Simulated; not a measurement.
# Magnetic state of CePRuO from several starts, part 3 of 4

Aim: find out whether CePRuO carries moments, and which collinear order costs least.

Plane-wave spin-polarised DFT; first run at PBE with U = 6 eV on Ce f; each input names its own settings.

So far, largest site moment (μB): step 2 (order 1, typed as ferro ++) 0.920; step 3 (start 2: antiferro q=(0,0,1/2) +−−+) 0.920; step 4 (order 3, typed as antiferro q=(0,1/2,0) +−+−) 0.919; step 5 (order 4, typed as antiferro q=(0,0,1/2) +−+−) 0.920.

In doubt: a part-filled 4f shell, where there is one, can sit in one of many states, so energies may not be the lowest and differences between runs may mislead.

## Step 6: Start 5: antiferro +−

Level of this step: PBE with U = 6 eV on Ce f; plane-wave spin-polarised DFT, collinear, default PAW files, self-consistent single point.

The shells start from the occupation matrices of the lowest run so far, in the hope that the orders share one orbital state.

The input, input.yaml:

```yaml
crystal:
  lattice:
    - [4.020868, 0.0, 0.0]
    - [0.0, 4.020868, 0.0]
    - [0.0, 0.0, 8.019212]
  atoms:
    - { symbol: Ce, position: [0.0, 0.5, 0.849063], spin: 1.0 }
    - { symbol: Ce, position: [0.5, 0.0, 0.150937], spin: -1.0 }
    - { symbol: P, position: [0.5, 0.0, 0.64705] }
    - { symbol: P, position: [0.0, 0.5, 0.35295] }
    - { symbol: Ru, position: [0.0, 0.0, 0.5] }
    - { symbol: Ru, position: [0.5, 0.5, 0.5] }
    - { symbol: O, position: [0.5, 0.5, 0.0] }
    - { symbol: O, position: [0.0, 0.0, 0.0] }
magnetization:
  spin_polarized: true
kpoints:
  mp_grid: { grid: [8, 8, 4] }
hamiltonian:
  xc: pbe
  hubbard:
    occupation_matrices:
      a0_more:
        matrix:
          - [0.009, 0.0, 0.0, -0.0003, 0.0, 0.0, 0.0]
          - [0.0, 0.0084, 0.0, 0.0, 0.0, -0.0003, 0.0]
          - [0.0, 0.0, 0.6343, 0.0, 0.0, 0.0, -0.4699]
          - [-0.0003, 0.0, 0.0, 0.021, 0.0, 0.0, 0.0]
          - [0.0, 0.0, 0.0, 0.0, 0.0086, 0.0, 0.0]
          - [0.0, -0.0003, 0.0, 0.0, 0.0, 0.011, 0.0]
          - [0.0, 0.0, -0.4699, 0.0, 0.0, 0.0, 0.3656]
      a0_less:
        matrix:
          - [0.0084, 0.0, 0.0, 0.0001, 0.0, 0.0, 0.0]
          - [0.0, 0.0076, 0.0, 0.0, 0.0, -0.0007, 0.0]
          - [0.0, 0.0, 0.0072, 0.0, 0.0, 0.0, 0.001]
          - [0.0001, 0.0, 0.0, 0.0189, 0.0, 0.0, 0.0]
          - [0.0, 0.0, 0.0, 0.0, 0.0082, 0.0, 0.0]
          - [0.0, -0.0007, 0.0, 0.0, 0.0, 0.0103, 0.0]
          - [0.0, 0.0, 0.001, 0.0, 0.0, 0.0, 0.0099]
      a1_more:
        matrix:
          - [0.009, 0.0, 0.0, -0.0003, 0.0, 0.0, 0.0]
          - [0.0, 0.0084, 0.0, 0.0, 0.0, -0.0003, 0.0]
          - [0.0, 0.0, 0.6343, 0.0, 0.0, 0.0, -0.4699]
          - [-0.0003, 0.0, 0.0, 0.021, 0.0, 0.0, 0.0]
          - [0.0, 0.0, 0.0, 0.0, 0.0086, 0.0, 0.0]
          - [0.0, -0.0003, 0.0, 0.0, 0.0, 0.011, 0.0]
          - [0.0, 0.0, -0.4699, 0.0, 0.0, 0.0, 0.3656]
      a1_less:
        matrix:
          - [0.0084, 0.0, 0.0, 0.0001, 0.0, 0.0, 0.0]
          - [0.0, 0.0076, 0.0, 0.0, 0.0, -0.0007, 0.0]
          - [0.0, 0.0, 0.0072, 0.0, 0.0, 0.0, 0.001]
          - [0.0001, 0.0, 0.0, 0.0189, 0.0, 0.0, 0.0]
          - [0.0, 0.0, 0.0, 0.0, 0.0082, 0.0, 0.0]
          - [0.0, -0.0007, 0.0, 0.0, 0.0, 0.0103, 0.0]
          - [0.0, 0.0, 0.001, 0.0, 0.0, 0.0, 0.0099]
    sites:
      - { site: 0, l: f, u_eff: 6.0, starting_ns: [{ spin: up, occupation_matrix: a0_more }, { spin: down, occupation_matrix: a0_less }] }
      - { site: 1, l: f, u_eff: 6.0, starting_ns: [{ spin: up, occupation_matrix: a1_less }, { spin: down, occupation_matrix: a1_more }] }
scf:
  occupations: { method: fermi_dirac, width: 0.05 }
  lower_state_search: "off"
checkpoint:
  write: ground.run
  compress: false
  write_wavefunctions: false
  write_every: 100000
```

Run with:

```sh
dft run input.yaml --threads 4 --pin off --max-ram 8192MiB --backend cpu --events-out ev --progress --plain --runs-dir out
```

Numbers of over 12 decimals in the logs are rounded to 6 here.

Output:

```text
[...]
Crystal: 8 atoms, lattice volume = 129.650 Å³
Basis set: ecut = 420 eV, 2539 PW (Γ)
Bands: 48, of which v1, the nominal top of the filled ones, is band 39 counted from 1 (38 counted from 0)
Symmetry: 4 space group operations
k-points: 75 of 256 (time reversal used)
[...]
Starting moments: Σ|m| = 2 μB on 2 of 8 sites
[...]
k-point 1 ↑: bands = [... 35 lower, 14.2659, 14.3848, 14.7009, 14.7654, 15.8401, 15.9689, 17.0061, 17.9369, ... 15 higher]
  k-point 2 ↑: bands = [... 35 lower, 14.2612, 14.4522, 14.7059, 14.7974, 15.7300, 15.9689, 16.6260, 17.8646, ... 15 higher]
  k-point 74 ↓: bands = [... 35 lower, 12.5809, 12.5883, 13.5741, 13.6146, 13.7143, 13.7166, 16.1998, 16.2036, ... 15 higher]
Occupation matrices written to <dir>
[key lines of the parts left out:]
SCF converged after 20 iterations (18 of them on 48 bands)
Magnetization: -0.0000 μB (39.0000 up, 39.0000 down)
Free energy (F): -27563.924308 eV
Fermi energy:    14.386138 eV
```

Elapsed: 99 s, on 4 threads of Arm Neoverse V1, shared host; peak memory 1.3 GiB; 6.5 min of CPU time.

The run ends antiferromagnetic, with moments up to 0.919 μB.

## Step 7: Run 6 (antiferro q=(1/2,1/2,0) +−+−)

The shells start from the occupation matrices of the lowest run so far, in the hope that the orders share one orbital state.

The cell is doubled to 16 atoms to hold this order.

input.yaml: that of step 6 with these lines changed.

```diff
@@ -2,14 +2,22 @@
   lattice:
-    - [4.020868, 0.0, 0.0]
-    - [0.0, 4.020868, 0.0]
+    - [8.041736, 0.0, 0.0]
+    - [4.020868, 4.020868, 0.0]
     - [0.0, 0.0, 8.019212]
   atoms:
-    - { symbol: Ce, position: [0.0, 0.5, 0.849063], spin: 1.0 }
-    - { symbol: Ce, position: [0.5, 0.0, 0.150937], spin: -1.0 }
-    - { symbol: P, position: [0.5, 0.0, 0.64705] }
-    - { symbol: P, position: [0.0, 0.5, 0.35295] }
+    - { symbol: Ce, position: [0.75, 0.5, 0.849063], spin: 1.0 }
+    - { symbol: Ce, position: [0.25, 0.5, 0.849063], spin: -1.0 }
+    - { symbol: Ce, position: [0.25, 0.0, 0.150937], spin: 1.0 }
+    - { symbol: Ce, position: [0.75, 0.0, 0.150937], spin: -1.0 }
+    - { symbol: P, position: [0.25, 0.0, 0.64705] }
+    - { symbol: P, position: [0.75, 0.0, 0.64705] }
+    - { symbol: P, position: [0.75, 0.5, 0.35295] }
+    - { symbol: P, position: [0.25, 0.5, 0.35295] }
     - { symbol: Ru, position: [0.0, 0.0, 0.5] }
+    - { symbol: Ru, position: [0.5, 0.0, 0.5] }
+    - { symbol: Ru, position: [0.0, 0.5, 0.5] }
     - { symbol: Ru, position: [0.5, 0.5, 0.5] }
+    - { symbol: O, position: [0.0, 0.5, 0.0] }
     - { symbol: O, position: [0.5, 0.5, 0.0] }
     - { symbol: O, position: [0.0, 0.0, 0.0] }
+    - { symbol: O, position: [0.5, 0.0, 0.0] }
 magnetization:
@@ -17,3 +25,3 @@
 kpoints:
-  mp_grid: { grid: [8, 8, 4] }
+  mp_grid: { grid: [4, 8, 4] }
 hamiltonian:
@@ -60,3 +68,5 @@
       - { site: 0, l: f, u_eff: 6.0, starting_ns: [{ spin: up, occupation_matrix: a0_more }, { spin: down, occupation_matrix: a0_less }] }
-      - { site: 1, l: f, u_eff: 6.0, starting_ns: [{ spin: up, occupation_matrix: a1_less }, { spin: down, occupation_matrix: a1_more }] }
+      - { site: 1, l: f, u_eff: 6.0, starting_ns: [{ spin: up, occupation_matrix: a0_less }, { spin: down, occupation_matrix: a0_more }] }
+      - { site: 2, l: f, u_eff: 6.0, starting_ns: [{ spin: up, occupation_matrix: a1_more }, { spin: down, occupation_matrix: a1_less }] }
+      - { site: 3, l: f, u_eff: 6.0, starting_ns: [{ spin: up, occupation_matrix: a1_less }, { spin: down, occupation_matrix: a1_more }] }
 scf:
```

Output:

```text
[...]
Crystal: 16 atoms, lattice volume = 259.299 Å³
Basis set: ecut = 420 eV, 5127 PW (Γ)
Bands: 96, of which v1, the nominal top of the filled ones, is band 78 counted from 1 (77 counted from 0)
Symmetry: 4 space group operations
k-points: 54 of 128
[...]
Starting moments: Σ|m| = 4 μB on 4 of 16 sites
[...]
k-point 1 ↑: bands = [... 74 lower, 13.7148, 13.7149, 14.2664, 14.3852, 14.7013, 14.7645, 15.8401, 15.9694, ... 32 higher]
  k-point 2 ↑: bands = [... 74 lower, 13.7160, 13.7160, 14.2617, 14.4526, 14.7063, 14.7986, 15.7299, 15.9694, ... 32 higher]
  k-point 53 ↓: bands = [... 74 lower, 13.5735, 13.6243, 13.9066, 14.0171, 15.6026, 15.6033, 15.7058, 15.7753, ... 32 higher]
Occupation matrices written to <dir>
[key lines of the parts left out:]
SCF converged after 20 iterations (18 of them on 96 bands)
Magnetization: 0.0000 μB (78.0000 up, 78.0000 down)
Free energy (F): -55127.850075 eV
Fermi energy:    14.385571 eV
```

Run time: 92 s. Hardware: 4 threads; peak memory 2.8 GiB.

The run ends antiferromagnetic, with moments up to 0.919 μB.

## Step 8: Run 7 (ferro ++)

The same order again, its shells started from the orbital state of the lowest run.

The input, input.yaml:

```yaml
crystal:
  lattice:
    - [4.020868, 0.0, 0.0]
    - [0.0, 4.020868, 0.0]
    - [0.0, 0.0, 8.019212]
  atoms:
    - { symbol: Ce, position: [0.0, 0.5, 0.849063], spin: 1.0 }
    - { symbol: Ce, position: [0.5, 0.0, 0.150937], spin: 1.0 }
    - { symbol: P, position: [0.5, 0.0, 0.64705] }
    - { symbol: P, position: [0.0, 0.5, 0.35295] }
    - { symbol: Ru, position: [0.0, 0.0, 0.5] }
    - { symbol: Ru, position: [0.5, 0.5, 0.5] }
    - { symbol: O, position: [0.5, 0.5, 0.0] }
    - { symbol: O, position: [0.0, 0.0, 0.0] }
magnetization:
  spin_polarized: true
kpoints:
  mp_grid: { grid: [8, 8, 4] }
hamiltonian:
  xc: pbe
  hubbard:
    occupation_matrices:
      a0_more:
        matrix:
          - [0.0089, 0.0, 0.0, -0.0003, 0.0, 0.0, 0.0]
          - [0.0, 0.0084, -0.0001, 0.0, 0.0, -0.0003, 0.0001]
          - [0.0, -0.0001, 0.6349, 0.0, 0.0, -0.0002, -0.4697]
          - [-0.0003, 0.0, 0.0, 0.0208, 0.0, 0.0, 0.0]
          - [0.0, 0.0, 0.0, 0.0, 0.0086, 0.0, 0.0]
          - [0.0, -0.0003, -0.0002, 0.0, 0.0, 0.0111, 0.0001]
          - [0.0, 0.0001, -0.4697, 0.0, 0.0, 0.0001, 0.3649]
      a0_less:
        matrix:
          - [0.0084, 0.0, 0.0, 0.0001, 0.0, 0.0, 0.0]
          - [0.0, 0.0076, 0.0, 0.0, 0.0, -0.0007, 0.0]
          - [0.0, 0.0, 0.0072, 0.0, 0.0, 0.0, 0.0011]
          - [0.0001, 0.0, 0.0, 0.019, 0.0, 0.0, 0.0]
          - [0.0, 0.0, 0.0, 0.0, 0.0082, 0.0, 0.0]
          - [0.0, -0.0007, 0.0, 0.0, 0.0, 0.0103, 0.0]
          - [0.0, 0.0, 0.0011, 0.0, 0.0, 0.0, 0.01]
      a1_more:
        matrix:
          - [0.0089, 0.0, 0.0, -0.0003, 0.0, 0.0, 0.0]
          - [0.0, 0.0084, -0.0001, 0.0, 0.0, -0.0003, 0.0001]
          - [0.0, -0.0001, 0.6349, 0.0, 0.0, -0.0002, -0.4697]
          - [-0.0003, 0.0, 0.0, 0.0208, 0.0, 0.0, 0.0]
          - [0.0, 0.0, 0.0, 0.0, 0.0086, 0.0, 0.0]
          - [0.0, -0.0003, -0.0002, 0.0, 0.0, 0.0111, 0.0001]
          - [0.0, 0.0001, -0.4697, 0.0, 0.0, 0.0001, 0.3649]
      a1_less:
        matrix:
          - [0.0084, 0.0, 0.0, 0.0001, 0.0, 0.0, 0.0]
          - [0.0, 0.0076, 0.0, 0.0, 0.0, -0.0007, 0.0]
          - [0.0, 0.0, 0.0072, 0.0, 0.0, 0.0, 0.0011]
          - [0.0001, 0.0, 0.0, 0.019, 0.0, 0.0, 0.0]
          - [0.0, 0.0, 0.0, 0.0, 0.0082, 0.0, 0.0]
          - [0.0, -0.0007, 0.0, 0.0, 0.0, 0.0103, 0.0]
          - [0.0, 0.0, 0.0011, 0.0, 0.0, 0.0, 0.01]
    sites:
      - { site: 0, l: f, u_eff: 6.0, starting_ns: [{ spin: up, occupation_matrix: a0_more }, { spin: down, occupation_matrix: a0_less }] }
      - { site: 1, l: f, u_eff: 6.0, starting_ns: [{ spin: up, occupation_matrix: a1_more }, { spin: down, occupation_matrix: a1_less }] }
scf:
  occupations: { method: fermi_dirac, width: 0.05 }
  lower_state_search: "off"
checkpoint:
  write: ground.run
  compress: false
  write_wavefunctions: false
  write_every: 100000
```

Output:

```text
[...]
Crystal: 8 atoms, lattice volume = 129.650 Å³
Basis set: ecut = 420 eV, 2539 PW (Γ)
Bands: 48, of which v1, the nominal top of the filled ones, is band 39 counted from 1 (38 counted from 0)
Symmetry: 4 space group operations
k-points: 102 of 256
[...]
Starting moments: Σ|m| = 2 μB on 2 of 8 sites
[...]
k-point 1 ↑: bands = [... 35 lower, 13.2067, 14.2694, 14.3814, 14.6966, 14.8161, 15.8127, 15.9728, 16.9521, ... 15 higher]
  k-point 2 ↑: bands = [... 35 lower, 13.2451, 14.2646, 14.4507, 14.7015, 14.8794, 15.6961, 15.9728, 16.5780, ... 15 higher]
  k-point 101 ↓: bands = [... 35 lower, 12.5854, 13.5819, 13.5819, 13.7127, 13.7127, 16.1997, 16.1997, 18.8953, ... 15 higher]
Occupation matrices written to <dir>
[key lines of the parts left out:]
SCF converged after 19 iterations (17 of them on 48 bands)
Magnetization: 1.9637 μB (39.9819 up, 38.0181 down)
Free energy (F): -27563.924708 eV
Fermi energy:    14.386689 eV
```

It took 76 s on 4 threads; peak memory 1.5 GiB; 4.9 min of CPU time.

The run ends ferromagnetic, with moments up to 0.920 μB.

It ends on the same state as the earlier run of this order.

## Step 9: Run 8 (antiferro q=(0,0,1/2) +−−+)

The same order again, its shells started from the orbital state of the lowest run.

input.yaml: that of step 8 with these lines changed.

```diff
@@ -4,12 +4,20 @@
     - [0.0, 4.020868, 0.0]
-    - [0.0, 0.0, 8.019212]
+    - [0.0, 0.0, 16.038424]
   atoms:
-    - { symbol: Ce, position: [0.0, 0.5, 0.849063], spin: 1.0 }
-    - { symbol: Ce, position: [0.5, 0.0, 0.150937], spin: 1.0 }
-    - { symbol: P, position: [0.5, 0.0, 0.64705] }
-    - { symbol: P, position: [0.0, 0.5, 0.35295] }
-    - { symbol: Ru, position: [0.0, 0.0, 0.5] }
-    - { symbol: Ru, position: [0.5, 0.5, 0.5] }
+    - { symbol: Ce, position: [0.0, 0.5, 0.4245315], spin: 1.0 }
+    - { symbol: Ce, position: [0.0, 0.5, 0.9245315], spin: -1.0 }
+    - { symbol: Ce, position: [0.5, 0.0, 0.0754685], spin: -1.0 }
+    - { symbol: Ce, position: [0.5, 0.0, 0.5754685], spin: 1.0 }
+    - { symbol: P, position: [0.5, 0.0, 0.323525] }
+    - { symbol: P, position: [0.5, 0.0, 0.823525] }
+    - { symbol: P, position: [0.0, 0.5, 0.176475] }
+    - { symbol: P, position: [0.0, 0.5, 0.676475] }
+    - { symbol: Ru, position: [0.0, 0.0, 0.25] }
+    - { symbol: Ru, position: [0.0, 0.0, 0.75] }
+    - { symbol: Ru, position: [0.5, 0.5, 0.25] }
+    - { symbol: Ru, position: [0.5, 0.5, 0.75] }
     - { symbol: O, position: [0.5, 0.5, 0.0] }
+    - { symbol: O, position: [0.5, 0.5, 0.5] }
     - { symbol: O, position: [0.0, 0.0, 0.0] }
+    - { symbol: O, position: [0.0, 0.0, 0.5] }
 magnetization:
@@ -17,3 +25,3 @@
 kpoints:
-  mp_grid: { grid: [8, 8, 4] }
+  mp_grid: { grid: [8, 8, 2] }
 hamiltonian:
@@ -60,3 +68,5 @@
       - { site: 0, l: f, u_eff: 6.0, starting_ns: [{ spin: up, occupation_matrix: a0_more }, { spin: down, occupation_matrix: a0_less }] }
-      - { site: 1, l: f, u_eff: 6.0, starting_ns: [{ spin: up, occupation_matrix: a1_more }, { spin: down, occupation_matrix: a1_less }] }
+      - { site: 1, l: f, u_eff: 6.0, starting_ns: [{ spin: up, occupation_matrix: a0_less }, { spin: down, occupation_matrix: a0_more }] }
+      - { site: 2, l: f, u_eff: 6.0, starting_ns: [{ spin: up, occupation_matrix: a1_less }, { spin: down, occupation_matrix: a1_more }] }
+      - { site: 3, l: f, u_eff: 6.0, starting_ns: [{ spin: up, occupation_matrix: a1_more }, { spin: down, occupation_matrix: a1_less }] }
 scf:
```

Output:

```text
[...]
Crystal: 16 atoms, lattice volume = 259.299 Å³
Basis set: ecut = 420 eV, 5109 PW (Γ)
Bands: 96, of which v1, the nominal top of the filled ones, is band 78 counted from 1 (77 counted from 0)
Symmetry: 4 space group operations
k-points: 68 of 128
[...]
Starting moments: Σ|m| = 4 μB on 4 of 16 sites
[...]
k-point 1 ↑: bands = [... 74 lower, 14.7011, 14.7012, 14.7357, 14.8008, 15.8391, 15.8413, 15.9693, 15.9693, ... 32 higher]
  k-point 2 ↑: bands = [... 74 lower, 14.3681, 14.4274, 14.4327, 14.4430, 16.0337, 16.0683, 16.1129, 16.2814, ... 32 higher]
  k-point 67 ↓: bands = [... 74 lower, 13.5675, 13.5675, 13.5955, 13.5955, 13.7136, 13.7136, 13.7157, 13.7157, ... 32 higher]
Occupation matrices written to <dir>
[key lines of the parts left out:]
SCF converged after 19 iterations (17 of them on 96 bands)
Magnetization: 0.0000 μB (78.0000 up, 78.0000 down)
Free energy (F): -55127.849411 eV
Fermi energy:    14.386486 eV
```

Elapsed: 2 min, on 4 threads; peak memory 3.3 GiB.

The run ends antiferromagnetic, with moments up to 0.920 μB.

It ends on the same state as the earlier run of this order.

## Step 10: Order 9, typed as antiferro q=(0,1/2,0) +−+−

An open shell under U can end in several orbital states, so this order is run again from the occupation matrices of the lowest run so far.

input.yaml: that of step 9 with these lines changed.

```diff
@@ -3,21 +3,21 @@
     - [4.020868, 0.0, 0.0]
-    - [0.0, 4.020868, 0.0]
-    - [0.0, 0.0, 16.038424]
+    - [0.0, 8.041736, 0.0]
+    - [0.0, 0.0, 8.019212]
   atoms:
-    - { symbol: Ce, position: [0.0, 0.5, 0.4245315], spin: 1.0 }
-    - { symbol: Ce, position: [0.0, 0.5, 0.9245315], spin: -1.0 }
-    - { symbol: Ce, position: [0.5, 0.0, 0.0754685], spin: -1.0 }
-    - { symbol: Ce, position: [0.5, 0.0, 0.5754685], spin: 1.0 }
-    - { symbol: P, position: [0.5, 0.0, 0.323525] }
-    - { symbol: P, position: [0.5, 0.0, 0.823525] }
-    - { symbol: P, position: [0.0, 0.5, 0.176475] }
-    - { symbol: P, position: [0.0, 0.5, 0.676475] }
-    - { symbol: Ru, position: [0.0, 0.0, 0.25] }
-    - { symbol: Ru, position: [0.0, 0.0, 0.75] }
-    - { symbol: Ru, position: [0.5, 0.5, 0.25] }
-    - { symbol: Ru, position: [0.5, 0.5, 0.75] }
-    - { symbol: O, position: [0.5, 0.5, 0.0] }
-    - { symbol: O, position: [0.5, 0.5, 0.5] }
+    - { symbol: Ce, position: [0.0, 0.25, 0.849063], spin: 1.0 }
+    - { symbol: Ce, position: [0.0, 0.75, 0.849063], spin: -1.0 }
+    - { symbol: Ce, position: [0.5, 0.0, 0.150937], spin: 1.0 }
+    - { symbol: Ce, position: [0.5, 0.5, 0.150937], spin: -1.0 }
+    - { symbol: P, position: [0.5, 0.0, 0.64705] }
+    - { symbol: P, position: [0.5, 0.5, 0.64705] }
+    - { symbol: P, position: [0.0, 0.25, 0.35295] }
+    - { symbol: P, position: [0.0, 0.75, 0.35295] }
+    - { symbol: Ru, position: [0.0, 0.0, 0.5] }
+    - { symbol: Ru, position: [0.0, 0.5, 0.5] }
+    - { symbol: Ru, position: [0.5, 0.25, 0.5] }
+    - { symbol: Ru, position: [0.5, 0.75, 0.5] }
+    - { symbol: O, position: [0.5, 0.25, 0.0] }
+    - { symbol: O, position: [0.5, 0.75, 0.0] }
     - { symbol: O, position: [0.0, 0.0, 0.0] }
-    - { symbol: O, position: [0.0, 0.0, 0.5] }
+    - { symbol: O, position: [0.0, 0.5, 0.0] }
 magnetization:
@@ -25,3 +25,3 @@
 kpoints:
-  mp_grid: { grid: [8, 8, 2] }
+  mp_grid: { grid: [8, 4, 4] }
 hamiltonian:
@@ -69,4 +69,4 @@
       - { site: 1, l: f, u_eff: 6.0, starting_ns: [{ spin: up, occupation_matrix: a0_less }, { spin: down, occupation_matrix: a0_more }] }
-      - { site: 2, l: f, u_eff: 6.0, starting_ns: [{ spin: up, occupation_matrix: a1_less }, { spin: down, occupation_matrix: a1_more }] }
-      - { site: 3, l: f, u_eff: 6.0, starting_ns: [{ spin: up, occupation_matrix: a1_more }, { spin: down, occupation_matrix: a1_less }] }
+      - { site: 2, l: f, u_eff: 6.0, starting_ns: [{ spin: up, occupation_matrix: a1_more }, { spin: down, occupation_matrix: a1_less }] }
+      - { site: 3, l: f, u_eff: 6.0, starting_ns: [{ spin: up, occupation_matrix: a1_less }, { spin: down, occupation_matrix: a1_more }] }
 scf:
```

Output:

```text
[...]
Crystal: 16 atoms, lattice volume = 259.299 Å³
Basis set: ecut = 420 eV, 5037 PW (Γ)
Bands: 96, of which v1, the nominal top of the filled ones, is band 78 counted from 1 (77 counted from 0)
Symmetry: 2 space group operations
k-points: 68 of 128
[...]
Starting moments: Σ|m| = 4 μB on 4 of 16 sites
[...]
k-point 1 ↑: bands = [... 74 lower, 14.2662, 14.3849, 14.7010, 14.7628, 15.8398, 15.9691, 16.3406, 16.3413, ... 32 higher]
  k-point 2 ↑: bands = [... 74 lower, 14.2614, 14.4523, 14.7060, 14.7958, 15.7296, 15.9691, 16.4713, 16.4722, ... 32 higher]
  k-point 67 ↓: bands = [... 74 lower, 13.3012, 13.3012, 13.3047, 13.3047, 14.8711, 14.8711, 14.8777, 14.8777, ... 32 higher]
Occupation matrices written to <dir>
[key lines of the parts left out:]
SCF converged after 19 iterations (17 of them on 96 bands)
Magnetization: 0.0000 μB (78.0000 up, 78.0000 down)
Free energy (F): -55127.849308 eV
Fermi energy:    14.385995 eV
```

The job ended after 1.9 min (4 threads; peak memory 3.3 GiB; 7.6 min of CPU time).

The run ends antiferromagnetic, with moments up to 0.919 μB.

It ends on the same state as the earlier run of this order.

(Part 3 of 4 ends here.)

[Logs and program files are shortened in this print: banners, set-up blocks, solver, clock and traceback lines can be left out without a mark of their own.]

[Logs are printed without paths, hosts, clocks, repeated set-up lines and the standing remarks that a program may print on its own settings, such as how far it seeks lower states.]

[Hosts, paths, dates, database ids (printed as entryN), source tags and the programs' standing remarks are cut or masked in the printed files.]

[Where a cell is said to come from a database of computed structures, the database is the Materials Project.]
